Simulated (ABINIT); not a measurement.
# AgCl (Fm-3m): G0W0 with and without spin-orbit coupling

Aim: spinor G0W0 for AgCl (Fm-3m) beside the scalar-relativistic result.

Program: ABINIT 10.8.3. Level of theory: PBE and many-body steps on it, plane waves. Results are calculated unless marked as measured.

**1. The structure**

It takes space group Fm-3m (No. 225, cubic). The conventional cell has a = 5.545 Å, b = 5.545 Å, c = 5.545 Å, α = 90.00°, β = 90.00°, γ = 90.00°. Nearest to Ag lie 6 Cl at 2.77 Å. Cl has 6 Ag at 2.77 Å nearest. Farther neighbours and most contacts between anions are not listed.

Structure file:

```cif
data_structure
_symmetry_space_group_name_H-M 'Fm-3m'
_symmetry_Int_Tables_number 225
_cell_length_a 5.5453
_cell_length_b 5.5453
_cell_length_c 5.5453
_cell_angle_alpha 90.000
_cell_angle_beta 90.000
_cell_angle_gamma 90.000
_cell_volume 170.52
loop_
_atom_site_label
_atom_site_type_symbol
_atom_site_symmetry_multiplicity
_atom_site_Wyckoff_symbol
_atom_site_fract_x
_atom_site_fract_y
_atom_site_fract_z
_atom_site_occupancy
Ag1 Ag 4 a 0.00000 0.00000 0.00000 1
Cl1 Cl 4 b 0.50000 0.00000 0.00000 1
```

The cell and positions are those that the Materials Project relaxed with its own functionals (PBE, PBE+U or r2SCAN), kept fixed.

**2. Empty states on the mesh, 4×4×4 mesh, 103 bands**

This step: ABINIT 10.8.3; DFT, PBE, plane waves, norm-conserving pseudopotentials.

The sums over transitions need many empty states on a uniform mesh; this step solves for them.

Contents of run.abi:

```
acell 3*1.0 Angstrom
rprim 
  0.000000000000 2.772662996800 2.772662996800
  2.772662996800 0.000000000000 2.772662996800
  2.772662996800 2.772662996800 0.000000000000
ntypat 2
znucl 47 17
natom 2
typat 1 2
xred 
  0.000000000000 0.000000000000 0.000000000000
  0.500000000000 0.500000000000 0.500000000000
pp_dirpath "pseudos"
pseudos "Ag.upf, Cl.upf"
ecut 37
ngkpt 4 4 4
nshiftk 1
shiftk 0 0 0
kptopt 1
chksymbreak 0
irdden 1
istwfk *1
nband 103
prtvol 0
optdriver 6
gwr_task "HDIAGO"
paral_kgb 0
occopt 1
indata_prefix "in"
outdata_prefix "out"
tmpdata_prefix "tmp"
```

Started as:

```sh
$ OMP_NUM_THREADS=1 mpirun -n 8 abinit run.abi > log
```

The log of the run:

```text
.Version 10.8.3 of ABINIT. v10.8.2 released Aug 2026.

 Symmetries : space group Fm -3 m (#225); Bravais cF (face-center cubic)
[... echo of the input left out ...]
== DATASET  1 ==================================================================
-   mpi_nproc: 8, omp_nthreads: 1 (-1 if OMP is not activated)

--- !DatasetInfo
iteration_state: {dtset: 1, }
dimensions: {natom: 2, nkpt: 8, mband: 103, nsppol: 1, nspinor: 1, nspden: 1, mpw: 3119, }
cutoff_energies: {ecut:  37.0, pawecutdg:  -1.0, }
[...]
Indirect band gap semiconductor
 Fundamental gap:     0.913 (eV)
   VBM:     4.678 (eV) at k: [ 5.0000E-01,  0.0000E+00,  0.0000E+00]
   CBM:     5.591 (eV) at k: [ 0.0000E+00,  0.0000E+00,  0.0000E+00]
 Direct gap:         3.230 (eV) at k: [ 0.0000E+00,  0.0000E+00,  0.0000E+00]

== END DATASET(S) ==============================================================
================================================================================

 -outvars: echo values of variables after computation  --------
           etotal      0.0000000000E+00
            nband         103
             nkpt           8
          spgroup         225
 [... the other variables as echoed above ...]

 Calculation completed.
```

The job ended after 22 s (8 MPI ranks of Arm Neoverse V2, shared host; peak memory 4.6 GiB; 3 min of CPU time).

Numbers from this step:

| Property | Result |
| --- | --- |
| gap | 0.9128 eV |
| k of the valence top | 0.5, 0, 0 |
| k of the conduction bottom | 0, 0, 0 |
| least direct gap | 3.230 eV |
| k points computed | 8 |
| lowest point of the top converged band, above the valence top | 80.6275 eV |

On this mesh the gap is 0.913 eV.

The density comes from a self-consistent run that is not shown.

**3. Screening, 4×4×4 mesh, 95 bands, screening to 149.7 eV**

The RPA dielectric matrix is built and inverted for each q.

This step: RPA screening on PBE, plane waves, norm-conserving pseudopotentials.

Edit run.abi of step 2 so:

```diff
@@ -20,10 +20,11 @@
 chksymbreak 0
-irdden 1
 istwfk *1
-nband 103
-prtvol 0
-optdriver 6
-gwr_task "HDIAGO"
-paral_kgb 0
 occopt 1
+irdwfk 1
+optdriver 3
+nband 95
+ecuteps 5.5
+inclvkb 0
+awtr 1
+symchi 1
 indata_prefix "in"
```

The log of the run:

```text
.Version 10.8.3 of ABINIT. v10.8.2 released Aug 2026.

 Symmetries : space group Fm -3 m (#225); Bravais cF (face-center cubic)
[... echo of the input left out ...]
== DATASET  1 ==================================================================
-   mpi_nproc: 8, omp_nthreads: 1 (-1 if OMP is not activated)

--- !DatasetInfo
iteration_state: {dtset: 1, }
dimensions: {natom: 2, nkpt: 8, mband: 95, nsppol: 1, nspinor: 1, nspden: 1, mpw: 3119, }
cutoff_energies: {ecut:  37.0, pawecutdg:  -1.0, }
electrons: {nelect:   2.60000000E+01, charge:   0.00000000E+00, occopt:   1.00000000E+00, tsmear:   1.00000000E-02, }

 SCREENING: Calculation of the susceptibility and dielectric matrices

 Based on a program developped by R.W. Godby, V. Olevano, G. Onida, and L. Reining.
 Incorporated in ABINIT by V. Olevano, G.-M. Rignanese, and M. Torrent.
.Using double precision arithmetic ; gwpc =  8

[... cell and pseudopotentials left out ...]
--------------------------------------------------------------------------------

 ==== K-mesh for the wavefunctions ====
 Number of points in the irreducible wedge :     8
[... list of points left out ...]
 Together with 48 symmetry operations and time-reversal symmetry
 yields    64 points in the full Brillouin Zone.

 ==== Q-mesh for the screening function ====
 Number of points in the irreducible wedge :     8
[... list of points left out ...]
 Together with 48 symmetry operations and time-reversal symmetry
 yields    64 points in the full Brillouin Zone.

 setmesh: FFT mesh size selected  =    27x   27x   27
          total number of points  =        19683

 vcoul_init : cutoff-mode = AUXILIARY_FUNCTION
 q-points for optical limit:   1
     1)      0.000010    0.000020    0.000030

- screening: taking advantage of time-reversal symmetry
- Maximum band index for partially occupied states nbvw = 13
- Remaining bands to be divided among processors   nbcw = 82
- Number of bands treated by each node ~10

 Number of electrons calculated from density =   26.0000; Expected =   26.0000
 average of density, n =  0.090376
 r_s =    1.3824
 omega_plasma =   28.9990 [eV]

 calculating chi0 at frequencies [eV] :
  1    0.000000E+00    0.000000E+00
  2    0.000000E+00    2.899902E+01

--------------------------------------------------------------------------------
  q-point number  1        q = ( 0.000000, 0.000000, 0.000000) [r.l.u.]
--------------------------------------------------------------------------------
[... chi0 elements left out ...]
 For q-point:  0.000010 0.000020 0.000030
  dielectric constant =   6.0342
  dielectric constant without local fields =   6.6279

  Average fulfillment of the sum rule on Im[epsilon] for q-point    1 :     62.25  [%]
[... wings left out ...]
  q-point number  2        q = ( 0.250000, 0.000000, 0.000000) [r.l.u.]
--------------------------------------------------------------------------------
[... chi0 elements left out ...]
  Average fulfillment of the sum rule on Im[epsilon] for q-point    2 :     75.77  [%]

 [... 6 further q-points ...]
```

Run time: 9 s. Hardware: 8 MPI ranks; peak memory 1.1 GiB.

Numbers from this step:

```yaml
eps_infinity_with_local_fields_on_this_mesh_along_the_program_s_q_direction: 6.034
the_same_without_local_fields: 6.628
plasma_frequency: 29.00 eV
plane_waves_in_the_screening_matrix: 169
```

Local fields lower ε∞ by 9 %. On a Γ-centred mesh this coarse the value itself is usually too large, while a short band sum pulls it down.

**4. Scalar-relativistic**

The self-energy is evaluated for the states that the input lists, and the levels follow from it, in one-shot runs by the linearised quasiparticle equation.

This step: G0W0 on PBE, plane waves, norm-conserving pseudopotentials.

Edit run.abi of step 3 so:

```diff
@@ -23,8 +23,17 @@
 irdwfk 1
-optdriver 3
+optdriver 4
 nband 95
+gwcalctyp 0
+ecutsigx 37
+symsigma 1
+nkptgw 2
+kptgw 
+  0.5000000000 0.0000000000 0.0000000000
+  0.0000000000 0.0000000000 0.0000000000
+bdgw 
+  12 15
+  11 17
 ecuteps 5.5
-inclvkb 0
-awtr 1
-symchi 1
+irdscr 1
+ppmodel 1
 indata_prefix "in"
```

The log of the run:

```text
.Version 10.8.3 of ABINIT. v10.8.2 released Aug 2026.

 Symmetries : space group Fm -3 m (#225); Bravais cF (face-center cubic)
[... echo of the input left out ...]
== DATASET  1 ==================================================================
-   mpi_nproc: 8, omp_nthreads: 1 (-1 if OMP is not activated)

--- !DatasetInfo
iteration_state: {dtset: 1, }
dimensions: {natom: 2, nkpt: 8, mband: 95, nsppol: 1, nspinor: 1, nspden: 1, mpw: 3119, }
cutoff_energies: {ecut:  37.0, pawecutdg:  -1.0, }
electrons: {nelect:   2.60000000E+01, charge:   0.00000000E+00, occopt:   1.00000000E+00, tsmear:   1.00000000E-02, }

 SIGMA: Calculation of the GW corrections

 Based on a program developped by R.W. Godby, V. Olevano, G. Onida, and L. Reining.
 Incorporated in ABINIT by V. Olevano, G.-M. Rignanese, and M. Torrent.
.Using double precision arithmetic ; gwpc =  8

[... cell and pseudopotentials left out ...]
--------------------------------------------------------------------------------

 ==== K-mesh for the wavefunctions ====
 Number of points in the irreducible wedge :     8
[... list of points left out ...]
 Together with 48 symmetry operations and time-reversal symmetry
 yields    64 points in the full Brillouin Zone.

 ==== Q-mesh for screening function ====
 Number of points in the irreducible wedge :     8
[... list of points left out ...]
 Together with 48 symmetry operations and time-reversal symmetry
 yields    64 points in the full Brillouin Zone.

 vcoul_init : cutoff-mode = AUXILIARY_FUNCTION
 q-points for optical limit:   1
     1)      0.000010    0.000020    0.000030
 setmesh: FFT mesh size selected  =    45x   45x   45
          total number of points  =        91125

 Number of electrons calculated from density =   26.0000; Expected =   26.0000
 average of density, n =  0.090376
 r_s =    1.3824
 omega_plasma =   28.9990 [eV]

 === KS Band Gaps ===
  >>>> For spin  1
   Minimum direct gap =   3.2296 [eV], located at k-point      :   0.0000  0.0000  0.0000
   Fundamental gap    =   0.9128 [eV], Top of valence bands at :   0.5000  0.0000  0.0000
                                       Bottom of conduction at :   0.0000  0.0000  0.0000
 SIGMA fundamental parameters:
 PLASMON POLE MODEL  1
 number of plane-waves for SigmaX                 3119
 number of plane-waves for SigmaC and W            169
 number of plane-waves for wavefunctions          3119
 number of bands                                    95
 number of independent spin polarizations            1
 number of spinorial components                      1
 number of k-points in IBZ                           8
 number of q-points in IBZ                           8
 number of symmetry operations                      48
 number of k-points in BZ                           64
 number of q-points in BZ                           64
 number of frequencies for dSigma/dE                 9
 frequency step for dSigma/dE [eV]                0.25
 number of omega for Sigma on real axis              0
 max omega for Sigma on real axis  [eV]           0.00
 zcut for avoiding poles [eV]                     0.10

 EPSILON^-1 parameters (SCR file):
 dimension of the eps^-1 matrix on file            169
 dimension of the eps^-1 matrix used               169
 number of plane-waves for wavefunctions          3119
 number of bands                                    95
 number of q-points in IBZ                           8
 number of frequencies                               2
 number of real frequencies                          1
 number of imag frequencies                          1

 matrix elements of self-energy operator (all in [eV])

 Perturbative Calculation

--- !SelfEnergy_ee
iteration_state: {dtset: 1, }
kpoint     : [   0.500,    0.000,    0.000, ]
spin       : 1
KS_gap     :    4.239
QP_gap     :    5.237
Delta_QP_KS:    0.998
data: !SigmaeeData |
     Band     E0 <VxcDFT>   SigX SigC(E0)      Z dSigC/dE  Sig(E)    E-E0       E
       12   4.678 -21.528 -26.456   3.942   0.800  -0.250 -22.317  -0.789   3.890
       13   4.678 -21.528 -26.456   3.942   0.800  -0.250 -22.317  -0.789   3.890
       14   8.917  -9.095  -4.868  -3.977   0.839  -0.193  -8.885   0.210   9.127
       15  11.220 -13.713  -7.715  -4.975   0.805  -0.241 -12.889   0.824  12.044

--- !SelfEnergy_ee
iteration_state: {dtset: 1, }
kpoint     : [   0.000,    0.000,    0.000, ]
spin       : 1
KS_gap     :    3.230
QP_gap     :    4.592
Delta_QP_KS:    1.363
data: !SigmaeeData |
     Band     E0 <VxcDFT>   SigX SigC(E0)      Z dSigC/dE  Sig(E)    E-E0       E
       11   2.361 -14.534 -18.755   2.940   0.793  -0.261 -15.550  -1.017   1.345
       12   2.361 -14.534 -18.755   2.940   0.793  -0.261 -15.550  -1.017   1.345
       13   2.361 -14.534 -18.755   2.940   0.793  -0.261 -15.550  -1.017   1.345
       14   5.591 -10.854  -6.572  -3.866   0.832  -0.202 -10.508   0.346   5.937
       15  15.379 -12.290  -6.936  -4.415   0.823  -0.215 -11.518   0.773  16.152
       16  15.379 -12.290  -6.936  -4.415   0.823  -0.215 -11.518   0.773  16.152
       17  15.379 -12.290  -6.936  -4.415   0.823  -0.215 -11.518   0.773  16.152

== END DATASET(S) ==============================================================
================================================================================

 -outvars: echo values of variables after computation  --------
           etotal      0.0000000000E+00
            nband          95
             nkpt           8
          spgroup         225
 [... the other variables as echoed above ...]

 Calculation completed.
```

Elapsed: 4.1 s, on 8 MPI ranks; peak memory 1.3 GiB; 32 s of CPU time.

This step gave:

| Item | Value |
| --- | --- |
| G0W0 gap on the points computed | 2.047 eV |
| starting gap on the mesh | 0.9128 eV |
| k of the valence top | 0.5, 0, 0 |
| k of the conduction bottom | 0, 0, 0 |
| Z at the valence top | 0.8 |
| Z at the conduction bottom | 0.832 |
| least direct G0W0 gap on the computed points | 4.592 eV |

The gap on the mesh goes from 0.91 eV to 2.05 eV, a correction of +1.13 eV.

**5. Empty states on the mesh, 4×4×4 mesh, 198 bands**

This step: DFT, PBE with spin-orbit coupling, plane waves, norm-conserving pseudopotentials.

Edit run.abi of step 4 so:

```diff
@@ -15,2 +15,3 @@
 ecut 37
+nspinor 2
 ngkpt 4 4 4
@@ -20,20 +21,10 @@
 chksymbreak 0
+irdden 1
 istwfk *1
+nband 198
+prtvol 0
+optdriver 6
+gwr_task "HDIAGO"
+paral_kgb 0
 occopt 1
-irdwfk 1
-optdriver 4
-nband 95
-gwcalctyp 0
-ecutsigx 37
-symsigma 1
-nkptgw 2
-kptgw 
-  0.5000000000 0.0000000000 0.0000000000
-  0.0000000000 0.0000000000 0.0000000000
-bdgw 
-  12 15
-  11 17
-ecuteps 5.5
-irdscr 1
-ppmodel 1
 indata_prefix "in"
```

The log of the run:

```text
[banner, memory and clock lines left out]
.Version 10.8.3 of ABINIT. v10.8.2 released Aug 2026.

 Symmetries : space group Fm -3 m (#225); Bravais cF (face-center cubic)
[... echo of the input left out ...]
== DATASET  1 ==================================================================
-   mpi_nproc: 8, omp_nthreads: 1 (-1 if OMP is not activated)

--- !DatasetInfo
iteration_state: {dtset: 1, }
dimensions: {natom: 2, nkpt: 8, mband: 198, nsppol: 1, nspinor: 2, nspden: 1, mpw: 3119, }
cutoff_energies: {ecut:  37.0, pawecutdg:  -1.0, }
[...]
Integrated=    2.6000E+01

 === KS gaps after direct diagonalization ===
 Indirect band gap semiconductor
 Fundamental gap:     0.871 (eV)
   VBM:     4.724 (eV) at k: [ 5.0000E-01,  0.0000E+00,  0.0000E+00]
   CBM:     5.595 (eV) at k: [ 0.0000E+00,  0.0000E+00,  0.0000E+00]
 Direct gap:         3.121 (eV) at k: [ 0.0000E+00,  0.0000E+00,  0.0000E+00]

== END DATASET(S) ==============================================================

 -outvars: echo values of variables after computation  --------
           etotal      0.0000000000E+00
            nband         198
             nkpt           8
          spgroup         225
 [... the other variables as echoed above ...]

 Calculation completed.
```

The job ended after 2.7 min (8 MPI ranks; peak memory 17 GiB; 22 min of CPU time).

This step gave:

| Item | Value |
| --- | --- |
| gap | 0.8713 eV |
| k of the valence top | 0.5, 0, 0 |
| k of the conduction bottom | 0, 0, 0 |
| least direct gap | 3.121 eV |
| k points computed | 8 |
| lowest point of the top converged band, above the valence top | 80.6118 eV |

On this mesh the gap is 0.871 eV.

The density comes from a self-consistent run that is not shown, made with spin-orbit coupling and fully relativistic files.

**6. Screening, 4×4×4 mesh, 190 bands, screening to 149.7 eV**

This step: RPA screening on PBE with spin-orbit coupling, plane waves, norm-conserving pseudopotentials.

Edit run.abi of step 5 so:

```diff
@@ -21,10 +21,11 @@
 chksymbreak 0
-irdden 1
 istwfk *1
-nband 198
-prtvol 0
-optdriver 6
-gwr_task "HDIAGO"
-paral_kgb 0
 occopt 1
+irdwfk 1
+optdriver 3
+nband 190
+ecuteps 5.5
+inclvkb 0
+awtr 1
+symchi 1
 indata_prefix "in"
```

The log of the run:

```text
.Version 10.8.3 of ABINIT. v10.8.2 released Aug 2026.

 Symmetries : space group Fm -3 m (#225); Bravais cF (face-center cubic)
[... echo of the input left out ...]
== DATASET  1 ==================================================================
-   mpi_nproc: 8, omp_nthreads: 1 (-1 if OMP is not activated)

--- !DatasetInfo
iteration_state: {dtset: 1, }
dimensions: {natom: 2, nkpt: 8, mband: 190, nsppol: 1, nspinor: 2, nspden: 1, mpw: 3119, }
cutoff_energies: {ecut:  37.0, pawecutdg:  -1.0, }
electrons: {nelect:   2.60000000E+01, charge:   0.00000000E+00, occopt:   1.00000000E+00, tsmear:   1.00000000E-02, }

 SCREENING: Calculation of the susceptibility and dielectric matrices

 Based on a program developped by R.W. Godby, V. Olevano, G. Onida, and L. Reining.
 Incorporated in ABINIT by V. Olevano, G.-M. Rignanese, and M. Torrent.
.Using double precision arithmetic ; gwpc =  8

[... cell and pseudopotentials left out ...]
--------------------------------------------------------------------------------

 ==== K-mesh for the wavefunctions ====
 Number of points in the irreducible wedge :     8
[... list of points left out ...]
 Together with 48 symmetry operations and time-reversal symmetry
 yields    64 points in the full Brillouin Zone.

 ==== Q-mesh for the screening function ====
 Number of points in the irreducible wedge :     8
[... list of points left out ...]
 Together with 48 symmetry operations and time-reversal symmetry
 yields    64 points in the full Brillouin Zone.

 setmesh: FFT mesh size selected  =    27x   27x   27
          total number of points  =        19683

 vcoul_init : cutoff-mode = AUXILIARY_FUNCTION
 q-points for optical limit:   1
     1)      0.000010    0.000020    0.000030

- screening: taking advantage of time-reversal symmetry
- Maximum band index for partially occupied states nbvw = 26
- Remaining bands to be divided among processors   nbcw = 164
- Number of bands treated by each node ~20

 Number of electrons calculated from density =   26.0000; Expected =   26.0000
 average of density, n =  0.090376
 r_s =    1.3824
 omega_plasma =   28.9990 [eV]

 calculating chi0 at frequencies [eV] :
  1    0.000000E+00    0.000000E+00
  2    0.000000E+00    2.899902E+01

--------------------------------------------------------------------------------
  q-point number  1        q = ( 0.000000, 0.000000, 0.000000) [r.l.u.]
--------------------------------------------------------------------------------
[... chi0 elements left out ...]
 For q-point:  0.000010 0.000020 0.000030
  dielectric constant =   6.0552
  dielectric constant without local fields =   6.6491

  Average fulfillment of the sum rule on Im[epsilon] for q-point    1 :     62.28  [%]
[... wings left out ...]
  q-point number  2        q = ( 0.250000, 0.000000, 0.000000) [r.l.u.]
--------------------------------------------------------------------------------
[... chi0 elements left out ...]
  Average fulfillment of the sum rule on Im[epsilon] for q-point    2 :     76.00  [%]

 [... 6 further q-points ...]
```

It took 74 s on 8 MPI ranks; peak memory 2.7 GiB.

This step gave:

* ε∞ with local fields, on this mesh, along the program's q direction: 6.055
* the same without local fields: 6.649
* plasma frequency: 29.00 eV
* plane waves in the screening matrix: 169

[end of part 1 of 2]

[Paths, hosts, dates, memory and timing lines, banners, echoed tables and standing remarks are left out of the program output.]

[Logs are printed without paths, hosts, clocks, repeated set-up lines and the standing remarks that a program may print on its own settings, such as how far it seeks lower states.]

[Runs of the session that timed out or met a known fault of the program may be left out.]

[Hosts, paths, dates, database ids (printed as entryN), source tags and the programs' standing remarks are cut or masked in the printed files.]

[G0W0 gaps are taken among the corrected bands and points alone; a level outside them can change the order at an edge.]

[Where the unnamed code stands beside ABINIT at settings called matched, ABINIT's density can come from a denser mesh and the files from another edition; pairs whose starting gaps differed by over 0.03 eV were left out, so agreement reads better than it is.]
